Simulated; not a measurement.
# NaBi (P4/mmm): from the cell to its phonons

How does NaBi (P4/mmm) vibrate, and is this structure a minimum?

Calculated with an electronic-structure code; DFT PBEsol, scalar-relativistic, plane waves, PAW; PAW set soft_1.

## 1. The starting structure

It takes space group P4/mmm (No. 123, tetragonal). Conventional cell: a = 3.405 Å, b = 3.405 Å, c = 4.867 Å, α = 90.00°, β = 90.00°, γ = 90.00°. Nearest to Na lie 4 Na at 3.41 Å and 8 Bi at 3.42 Å. Nearest to Bi lie 4 Bi at 3.41 Å and 8 Na at 3.42 Å. Farther neighbours are not listed.

## 2. Bringing the structure to rest

The cell and atoms are relaxed, since residual forces and stress would shift the frequencies.

The input, input.yaml:

```yaml
crystal:
  lattice:
    - [3.40520362, 0.0, 0.0]
    - [0.0, 3.40520362, 0.0]
    - [0.0, 0.0, 4.86713862]
  atoms:
    - { symbol: Na, position: [0.5, 0.5, 0.5] }
    - { symbol: Bi, position: [0.0, 0.0, 0.0] }
kpoints:
  mp_grid: { grid: [14, 14, 10] }
hamiltonian:
  xc: pbesol
  pseudopotentials: { kind: paw, paw: { folder: soft_1 }, xc_functional: pbe }
scf:
  occupations: { method: gaussian, width: 0.1 }
output:
  forces: true
  stress: true
  eigenvalues: true
  write_density: true
  write_potential: true
  elf: true
  volumetric_format: npy
relax:
  adjacent_minimum: "off"
  f_tol: 0.005
  max_steps: 80
  cell: { stress_tol: 0.05 }
```

On the command line:

```bash
> dft run input.yaml --threads 4 --pin off --max-ram 15360MiB --backend cpu --events-out ev --progress --plain --runs-dir out
```

Numbers of over 12 decimals in the logs are rounded to 6 here.

What it wrote:

```text
Engine: dft, aarch64-unknown-linux-gnu
Pseudopotentials: kind: paw
Pseudopotential: Na, paw, valence charge 9, recommended cutoff 420 eV (normal), soft_1/Na.paw
Pseudopotential: Bi, paw, valence charge 15, recommended cutoff 420 eV (normal), soft_1/Bi.paw
Functional definition: PBEsol
  exchange = pbesol_x
  correlation = pbesol_c
Crystal: 2 atoms, lattice volume = 56.436 Å³
Basis set: ecut = 420 eV, 1093 PW (Γ), exchange–correlation on 48×48×72 points (8 copies of the dense FFT grid, shifted against one another)
Bands: 16, of which v1, the nominal top of the filled ones, is band 12 counted from 1 (11 counted from 0)
Symmetry: 16 space group operations
Space group: P4/mmm (ITA 123), of the structure as read, at distance tolerance 3.8e-5 Å
k-points: 216 of 1960
Non-local potential: Na, projectors of the file, l = 0: 3, l = 1: 2, l = 2: 1
Non-local potential: Bi, projectors of the file, l = 0: 2, l = 1: 2, l = 2: 2, l = 3: 1
PAW form: soft (Blöchl's): semilocal exchange-correlation on the pseudo side does not see the compensation charge
PAW frozen core: Na, regenerated for the run's functional, and the local potential with it (the file was generated under x = pbe(κ = 0.804, μ = 0.219515), c = pbe(β = 0.066725))
PAW frozen core: Bi, regenerated for the run's functional, and the local potential with it (the file was generated under x = pbe(κ = 0.804, μ = 0.219515), c = pbe(β = 0.066725))
PAW one-centre angular grid: Na, 110 points (default); XC on 64 Gauss nodes
PAW one-centre angular grid: Bi, 590 points (default); XC on 64 Gauss nodes
Initial density: superposition of atomic densities (chi_scale 0.1, normalization cell, long waves kept (reshape's long-wave potential 0.00 eV rms))
Initial wavefunctions: pseudopotential atomic-orbital guess
Functional: x = pbesol(κ = 0.804, μ = 0.123457), c = pbesol(β = 0.046)
SCF iter   1: F=—  HF=-13721.619191 eV  |F-HF|=—  |Δ(HF+E_count)|=         —  Δρ=4.34e-2  dr2=1.48e0  ethr=3.10e-3  ⟨swp⟩=5.8  Hψ=18733  notcnv=0
preconditioner: auto → Kerker (q_TF=auto, 2.366 Å⁻¹)  [metal: Δε(μ)=0.005 eV  Ē_g=8.823 eV  σ=0.100 eV  W_gap=0.03  n_scr=14 (ndim 8)  ℏωp=12.1 eV  f_vac=0.000  D(μ)=0.70/eV (n_scr^D=2)]
SCF iter   2: F=—  HF=-13721.200083 eV  |F-HF|=—  |Δ(HF+E_count)|=   4.19e-1  Δρ=2.00e-2  dr2=5.36e-1  ethr=3.10e-3  ⟨swp⟩=2.2  Hψ=8327  notcnv=0  defer=22
SCF iter   3: F=—  HF=-13721.010236 eV  |F-HF|=—  |Δ(HF+E_count)|=   1.90e-1  Δρ=5.40e-3  dr2=6.03e-2  ethr=2.23e-3  ⟨swp⟩=2.9  Hψ=5219  notcnv=0  defer=23
SCF iter   4: F=—  HF=-13720.985995 eV  |F-HF|=—  |Δ(HF+E_count)|=   2.42e-2  Δρ=2.03e-3  dr2=3.98e-3  ethr=2.51e-4  ⟨swp⟩=2.2  Hψ=5329  notcnv=0  defer=24
SCF iter   5: F=—  HF=-13720.985172 eV  |F-HF|=—  |Δ(HF+E_count)|=   8.23e-4  Δρ=5.85e-4  dr2=2.51e-4  ethr=1.66e-5  ⟨swp⟩=1.9  Hψ=3919  notcnv=0  defer=24
SCF iter   6: F=—  HF=-13720.985143 eV  |F-HF|=—  |Δ(HF+E_count)|=   2.90e-5  Δρ=1.60e-4  dr2=1.66e-5  ethr=1.05e-6  ⟨swp⟩=2.3  Hψ=5958  notcnv=0  defer=24
SCF iter   7: F=—  HF=-13720.985127 eV  |F-HF|=—  |Δ(HF+E_count)|=   1.57e-5  Δρ=3.86e-5  dr2=1.81e-6  ethr=6.92e-8  ⟨swp⟩=2.2  Hψ=4130  notcnv=0  defer=23
SCF iter   8: F=-13720.985128 eV  HF=-13720.985128 eV  |F-HF|=1.03e-8  |Δ(HF+E_count)|=   3.69e-7  Δρ=1.03e-5  dr2=9.61e-8  ethr=4.17e-10  ⟨swp⟩=9.0  Hψ=24691  notcnv=0
SCF 1 converged in 8 iterations: F = -13720.985128 eV  dr2 = 9.61e-8
  greatest PAW one-centre occupation: 0.999 electrons in one spin orbital (limit 2), on the Na atom at site 0 (counted from 0), in its partial waves of l = 0
relax step   1: F+E_penalty+E_count = -13720.98512775 eV  Δ(F+E_penalty+E_count) = +0.000e0 eV  max|allowed force component| = 6.370e-29 eV/Å  Δτ_max = 0.0000 Å  P = -0.464 GPa  Ω = 56.436 Å³  (8 SCF iters, dr2 threshold 1.00e-7 eV, accepted)
Crystal: 2 atoms, lattice volume = 55.805 Å³
Basis set: ecut = 420 eV, 1069 PW (Γ), exchange–correlation on 48×48×72 points (8 copies of the dense FFT grid, shifted against one another)
Initial density: handed on by an earlier stage of this run
Initial wavefunctions: those handed on with the density
iter 1 solved again at ethr=4.43e-7 eV; its pass at ethr=3.10e-3 eV (dr2=1.06e-4 eV) is discarded
SCF iter   1: F=—  HF=-13720.986338 eV  |F-HF|=—  |Δ(HF+E_count)|=         —  Δρ=2.95e-4  dr2=1.01e-4  ethr=4.43e-7  ⟨swp⟩=3.0  Hψ=22178  notcnv=0
preconditioner: auto → Kerker (q_TF=auto, 2.370 Å⁻¹)  [metal: Δε(μ)=0.019 eV  Ē_g=9.325 eV  σ=0.100 eV  W_gap=0.11  n_scr=14 (ndim 8)  ℏωp=12.2 eV  f_vac=0.000  D(μ)=0.71/eV (n_scr^D=2)]
SCF iter   2: F=—  HF=-13720.986297 eV  |F-HF|=—  |Δ(HF+E_count)|=   4.10e-5  Δρ=1.74e-4  dr2=4.64e-5  ethr=4.22e-7  ⟨swp⟩=1.0  Hψ=3456  notcnv=0
SCF iter   3: F=—  HF=-13720.986282 eV  |F-HF|=—  |Δ(HF+E_count)|=   1.54e-5  Δρ=4.89e-5  dr2=5.38e-6  ethr=1.93e-7  ⟨swp⟩=2.0  Hψ=3830  notcnv=0
SCF iter   4: F=—  HF=-13720.986280 eV  |F-HF|=—  |Δ(HF+E_count)|=   2.04e-6  Δρ=2.36e-5  dr2=4.75e-7  ethr=2.24e-8  ⟨swp⟩=2.1  Hψ=4206  notcnv=0
SCF iter   5: F=-13720.986280 eV  HF=-13720.986280 eV  |F-HF|=1.01e-9  |Δ(HF+E_count)|=   6.42e-8  Δρ=6.06e-6  dr2=1.74e-8  ethr=8.33e-10  ⟨swp⟩=10.1  Hψ=24229  notcnv=0
SCF 2 converged in 5 iterations: F = -13720.986280 eV  dr2 = 1.74e-8
relax step   2: F+E_penalty+E_count = -13720.98627966 eV  Δ(F+E_penalty+E_count) = -1.152e-3 eV  max|allowed force component| = 5.675e-29 eV/Å  Δτ_max = 0.0000 Å  P = -0.098 GPa  Ω = 55.805 Å³  energy of the carried Pulay correction = +3.071e-5 eV  (5 SCF iters, dr2 threshold 2.00e-7 eV, accepted)
Crystal: 2 atoms, lattice volume = 55.626 Å³
iter 1 solved again at ethr=3.85e-8 eV; its pass at ethr=3.10e-3 eV (dr2=9.24e-6 eV) is discarded
SCF iter   1: F=—  HF=-13720.986383 eV  |F-HF|=—  |Δ(HF+E_count)|=         —  Δρ=9.51e-5  dr2=1.12e-5  ethr=3.85e-8  ⟨swp⟩=3.2  Hψ=23873  notcnv=0
preconditioner: auto → Kerker (q_TF=auto, 2.372 Å⁻¹)  [metal: Δε(μ)=0.016 eV  Ē_g=9.343 eV  σ=0.100 eV  W_gap=0.09  n_scr=14 (ndim 8)  ℏωp=12.2 eV  f_vac=0.000  D(μ)=0.71/eV (n_scr^D=2)]
SCF iter   2: F=—  HF=-13720.986362 eV  |F-HF|=—  |Δ(HF+E_count)|=   2.15e-5  Δρ=5.62e-5  dr2=5.45e-6  ethr=3.85e-8  ⟨swp⟩=1.0  Hψ=3529  notcnv=0
SCF iter   3: F=—  HF=-13720.986360 eV  |F-HF|=—  |Δ(HF+E_count)|=   1.91e-6  Δρ=1.69e-5  dr2=7.12e-7  ethr=2.27e-8  ⟨swp⟩=2.0  Hψ=3833  notcnv=0
SCF iter   4: F=—  HF=-13720.986360 eV  |F-HF|=—  |Δ(HF+E_count)|=   2.65e-7  Δρ=8.26e-6  dr2=5.59e-8  ethr=2.97e-9  ⟨swp⟩=2.0  Hψ=3928  notcnv=0
SCF iter   5: F=-13720.986360 eV  HF=-13720.986360 eV  |F-HF|=6.15e-10  |Δ(HF+E_count)|=   8.41e-9  Δρ=1.90e-6  dr2=2.09e-9  ethr=2.06e-10  ⟨swp⟩=7.8  Hψ=18408  notcnv=0
SCF 3 converged in 5 iterations: F = -13720.986360 eV  dr2 = 2.09e-9
relax step   3: F+E_penalty+E_count = -13720.98635980 eV  Δ(F+E_penalty+E_count) = -8.014e-5 eV  max|allowed force component| = 1.541e-30 eV/Å  Δτ_max = 0.0000 Å  P = -0.001 GPa  Ω = 55.626 Å³  energy of the carried Pulay correction = +3.936e-5 eV  (5 SCF iters, dr2 threshold 4.95e-8 eV, accepted)
Initial wavefunctions: pseudopotential atomic-orbital guess (no wavefunctions were taken with the density)
iter 1 solved again at ethr=1.84e-7 eV; its pass at ethr=3.10e-3 eV (dr2=4.42e-5 eV) is discarded
SCF iter   1: F=—  HF=-13720.986339 eV  |F-HF|=—  |Δ(HF+E_count)|=         —  Δρ=9.42e-6  dr2=1.18e-8  ethr=1.84e-7  ⟨swp⟩=4.0  Hψ=28858  notcnv=0
eigensolver tolerance schedule: the retry pair's looser diagonalisation over-reported the residual by 3746.60 of it (diagonalisation noise at 0.29 of the residual, at the tolerance the schedule requests for it); recorded, not acted on — ethr = c·dr2/N_el stays at c = 1.0e-1
preconditioner: auto → Kerker (q_TF=auto, 2.372 Å⁻¹)  [metal: Δε(μ)=0.016 eV  Ē_g=9.344 eV  σ=0.100 eV  W_gap=0.09  n_scr=14 (ndim 8)  ℏωp=12.2 eV  f_vac=0.000  D(μ)=0.71/eV (n_scr^D=2)]
SCF iter   2: F=—  HF=-13720.986320 eV  |F-HF|=—  |Δ(HF+E_count)|=   1.92e-5  Δρ=4.47e-6  dr2=2.40e-9  ethr=4.92e-11  ⟨swp⟩=2.2  Hψ=6108  notcnv=0
SCF iter   3: F=—  HF=-13720.986320 eV  |F-HF|=—  |Δ(HF+E_count)|=   1.84e-9  Δρ=1.19e-6  dr2=4.03e-10  ethr=9.98e-12  ⟨swp⟩=2.8  Hψ=5952  notcnv=0
SCF iter   4: F=—  HF=-13720.986320 eV  |F-HF|=—  |Δ(HF+E_count)|=  1.87e-10  Δρ=2.29e-7  dr2=7.32e-11  ethr=1.68e-12  ⟨swp⟩=1.8  Hψ=3642  notcnv=0
SCF iter   5: F=-13720.986320 eV  HF=-13720.986320 eV  |F-HF|=3.64e-12  |Δ(HF+E_count)|=  1.09e-11  Δρ=8.45e-8  dr2=3.61e-12  ethr=1.00e-12  ⟨swp⟩=6.2  Hψ=13941  notcnv=0
SCF 4 converged in 5 iterations: F = -13720.986320 eV  dr2 = 3.61e-12
relax step   4: F+E_penalty+E_count = -13720.98631993 eV  Δ(F+E_penalty+E_count) = +3.986e-5 eV  max|allowed force component| = 4.737e-30 eV/Å  Δτ_max = 0.0000 Å  P = -0.001 GPa  Ω = 55.626 Å³  stress off target by 2.87e-2 GPa  SCF on the basis re-selected at this cell (its energy is not comparable with the rows above)  (5 SCF iters)
basis re-selected at this cell: Δ(F+E_penalty+E_count) = +3.986e-5 eV, ΔP = +0.000 GPa vs the last step (what re-selecting the basis moved, of the pressure what is left beyond the Pulay correction that the steps carried, after the strain that the cell walked since its last selection, with what the two solves' SCF thresholds leave and, on support functions, any second-order correction that the steps lacked; it is no m [...]
SCF converged after 5 iterations
Free energy (F): -13720.986320 eV
Harris-Foulkes:  -13720.986320 eV  (|F-HF|=3.64e-12)
Internal energy: -13720.982789 eV  (E = F + TS)
E sigma→0 (E₀):  -13720.984555 eV
Entropy (-TS):   -0.003530 eV (-1.765 meV/atom)
Fermi energy:    7.609603 eV
--- Per-component energies (eV) ---
  E_band       = -317.051604
  E_kinetic    = 368.506162
  E_local      = -2720.534289  (includes V_loc(G=0)·N_el)
  E_nonlocal   = 688.847803
  E_hartree    = 959.203720
  E_xc         = -186.713701
  E_vxc        = -177.987256  (∫ρ·V_xc dr)
  E_paw        = -10793.545022  (= ΣΔE_a)
  E_vpaw       = -394.291662  (= ΣTr[D̂ρ^β])
  E_aug_tail   = 0.000227  (compensation charges beyond the density's cutoff)
  E_ewald      = -2036.892179
  E_core_change = 0.144488  (= ΣΔE_core)
  E_smearing   = -0.003530  (= −TS)
  E_closure    = -0.000000  (closes the sum)
  Σ components = -13720.986320   (vs F -13720.986320, Δ=0.00e0)
--- Forces (eV/Å), atoms counted from 1 ---
  atom   1  Na     0.00000000     0.00000000     0.00000000
  atom   2  Bi    -0.00000000     0.00000000     0.00000000
  max |Σ_I F_I| component: 9.46e-30 eV/Å
--- Stress (GPa, compression-positive) ---
        0.012914       0.000000      -0.000000
        0.000000       0.012914       0.000000
       -0.000000       0.000000      -0.028700
  P = ⅓ Tr σ = -0.0010 GPa (-0.010 kbar)
--- Band table (eV; the first three rows and the last of 216) ---
  k-point 0: bands = [... 8 lower, -14.5922, -4.2333, 5.7392, 8.2114, 10.7787, 10.7787, 14.0451, 14.5656]
  k-point 1: bands = [... 8 lower, -14.5921, -4.2159, 5.3366, 8.7823, 10.7947, 10.7947, 14.0826, 14.6174]
  k-point 2: bands = [... 8 lower, -14.5920, -4.1694, 4.6355, 9.9885, 10.8374, 10.8374, 14.1870, 14.7728]
  k-point 215: bands = [... 8 lower, -14.5363, -0.9507, 5.4075, 5.4075, 7.5570, 10.8012, 11.3194, 11.3194]
--- Relaxed structure (3 steps of the walk, 3 accepted, 1 SCFs on fresh bases) ---
  F+E_penalty+E_count = -13720.98631993 eV   max|allowed force component| = 4.737e-30 eV/Å   (the final SCF, on the basis selected at the relaxed cell)
  cell:  # Å, volume = 55.6256 Å³
    - [3.388708, 0, 0]
    - [0, 3.388708, 0]
    - [0, 0, 4.844026]
  atoms:
    - { symbol: Na, position: [0.5, 0.5, 0.500000] }
    - { symbol: Bi, position: [0, 0, 0] }
```

Run time: 9.6 s. Hardware: 4 threads of Arm Neoverse V2, shared host; peak memory 0.48 GiB; 36 s of CPU time.

Relaxation path:

```csv
step,energy less that of the first step (eV),largest force component (eV/Å),pressure (GPa),volume (Å³)
1,0.0000,0.0000,-0.46,56.44
2,-0.0012,0.0000,-0.10,55.80
3,-0.0012,0.0000,0.00,55.63
4*,-0.0012,0.0000,0.00,55.63
```

Relaxation steps marked * repeat the geometry before them on a plane-wave basis chosen anew for their cell, so energy and pressure can jump there.

Forces are held to the 16 operations that the run works with; a distortion that breaks them can't arise in this run.

```
conventional cell, symmetrised  before  after  change
                         a (Å)   3.405  3.389  -0.5 %
                         b (Å)   3.405  3.389  -0.5 %
                         c (Å)   4.867  4.844  -0.5 %
              volume (Å³/atom)   28.22  27.81  -1.4 %
```

The relaxed structure:

```cif
data_structure
_symmetry_space_group_name_H-M 'P 1'
_symmetry_Int_Tables_number 1
_cell_length_a 3.3887
_cell_length_b 3.3887
_cell_length_c 4.8440
_cell_angle_alpha 90.000
_cell_angle_beta 90.000
_cell_angle_gamma 90.000
_cell_volume 55.63
loop_
_atom_site_label
_atom_site_type_symbol
_atom_site_fract_x
_atom_site_fract_y
_atom_site_fract_z
_atom_site_occupancy
Na1 Na 0.50000 0.50000 0.50000 1
Bi2 Bi 0.00000 0.00000 0.00000 1
```

This step gave:

- pressure: -9.57e-4 GPa
- volume per atom: 27.81 Å³
- gap on the k-mesh: 0 eV

Valence density in the ac plane at fractional y = 0.500, with atoms of Na within 0.2 Å of it. It is the smooth field of the valence electrons, not physical close to the nuclei.

Ten steps, logarithmic in the rise over the least value, from '0' (0 e/Å³) to '9' (21 e/Å³):
```
11100000000000011
11000000000000001
00000000000000000
00000000000000000
00000000000000000
00000000000000000
00000000000000000
00000001111000000
00000012332100000
00000135665310000
00000257997520000
00001268998621000
00001268998621000
00000257997520000
00000135665310000
00000012332100000
00000001111000000
00000000000000000
00000000000000000
00000000000000000
00000000000000000
00000000000000000
11000000000000001
11100000000000011
11100000000000011
```
Columns run along a (3.4 Å), rows up along c (4.8 Å). Atoms in or near the plane, at fractional coordinates: Na at (0.50, 0.50).

Electrostatic potential energy in the ac plane at fractional y = 0.500, with atoms of Na within 0.2 Å of it. With pseudopotentials it is smooth inside the atoms' cores, unlike the true potential.

Ten even steps from '_' (-56 eV) to '@' (11 eV):
```
@@@@@@@@@@@@@@@@@@@@@@@@@@@@@@@@@@
@@@@@@@@@@@@@@@@@@@@@@@@@@@@@@@@@@
@@@@@@@@@@@@@@@@@@@@@@@@@@@@@@@@@@
@@@@@@@@@@@@@@@@@@@@@@@@@@@@@@@@@@
@@@@@@@@@@@@@@@@@@@@@@@@@@@@@@@@@@
@@@@@@@@@@@@@@@@@@@@@@@@@@@@@@@@@@
@@@@@@@@@@@@@@@@@@@@@@@@@@@@@@@@@@
@@@@@@@@@@@@@@%%%%%%%%@@@@@@@@@@@@
@@@@@@@@@@@@%%##****##%%@@@@@@@@@@
@@@@@@@@@@%%##==::::==##%%@@@@@@@@
@@@@@@@@@@##==________==##@@@@@@@@
@@@@@@@@%%##::________::##%%@@@@@@
@@@@@@@@%%##::________::##%%@@@@@@
@@@@@@@@@@##==________==##@@@@@@@@
@@@@@@@@@@%%##==::::==##%%@@@@@@@@
@@@@@@@@@@@@%%##****##%%@@@@@@@@@@
@@@@@@@@@@@@@@%%%%%%%%@@@@@@@@@@@@
@@@@@@@@@@@@@@@@@@@@@@@@@@@@@@@@@@
@@@@@@@@@@@@@@@@@@@@@@@@@@@@@@@@@@
@@@@@@@@@@@@@@@@@@@@@@@@@@@@@@@@@@
@@@@@@@@@@@@@@@@@@@@@@@@@@@@@@@@@@
@@@@@@@@@@@@@@@@@@@@@@@@@@@@@@@@@@
@@@@@@@@@@@@@@@@@@@@@@@@@@@@@@@@@@
@@@@@@@@@@@@@@@@@@@@@@@@@@@@@@@@@@
@@@@@@@@@@@@@@@@@@@@@@@@@@@@@@@@@@
```
Columns run along a (3.4 Å; values clipped at the 3rd and 97th percentile), rows up along c (4.8 Å). Atoms in or near the plane, at fractional coordinates: Na at (0.50, 0.50).

ELF in the ac plane at fractional y = 0.500, with atoms of Na within 0.2 Å of it. It is the smooth field of the valence electrons, not physical close to the nuclei.

Ten even steps from '0' (0.01) to '9' (0.59):
```
55544322112234455
55544322112234455
55544322112234455
55544321111234455
55543211001123455
55432100000012345
44321000000001234
43210001221000123
32100037887300012
11000389999830001
10001799779971000
00002897447982000
00002897447982000
10001799779971000
11000389999830001
32100037887300012
43210001221000123
44321000000001234
55432100000012345
55543211001123455
55544321111234455
55544322112234455
55544322112234455
55544322112234455
55544322112234455
```
Columns run along a (3.4 Å), rows up along c (4.8 Å). Atoms in or near the plane, at fractional coordinates: Na at (0.50, 0.50).

In this step the volume went from 28.22 to 27.81 Å³/atom.

(Part 1 of 3 ends here.)

[Logs are printed without paths, hosts, clocks, repeated set-up lines and the standing remarks that a program may print on its own settings, such as how far it seeks lower states.]

[Hosts, paths, dates, database ids (printed as entryN), source tags and the programs' standing remarks are cut or masked in the printed files.]
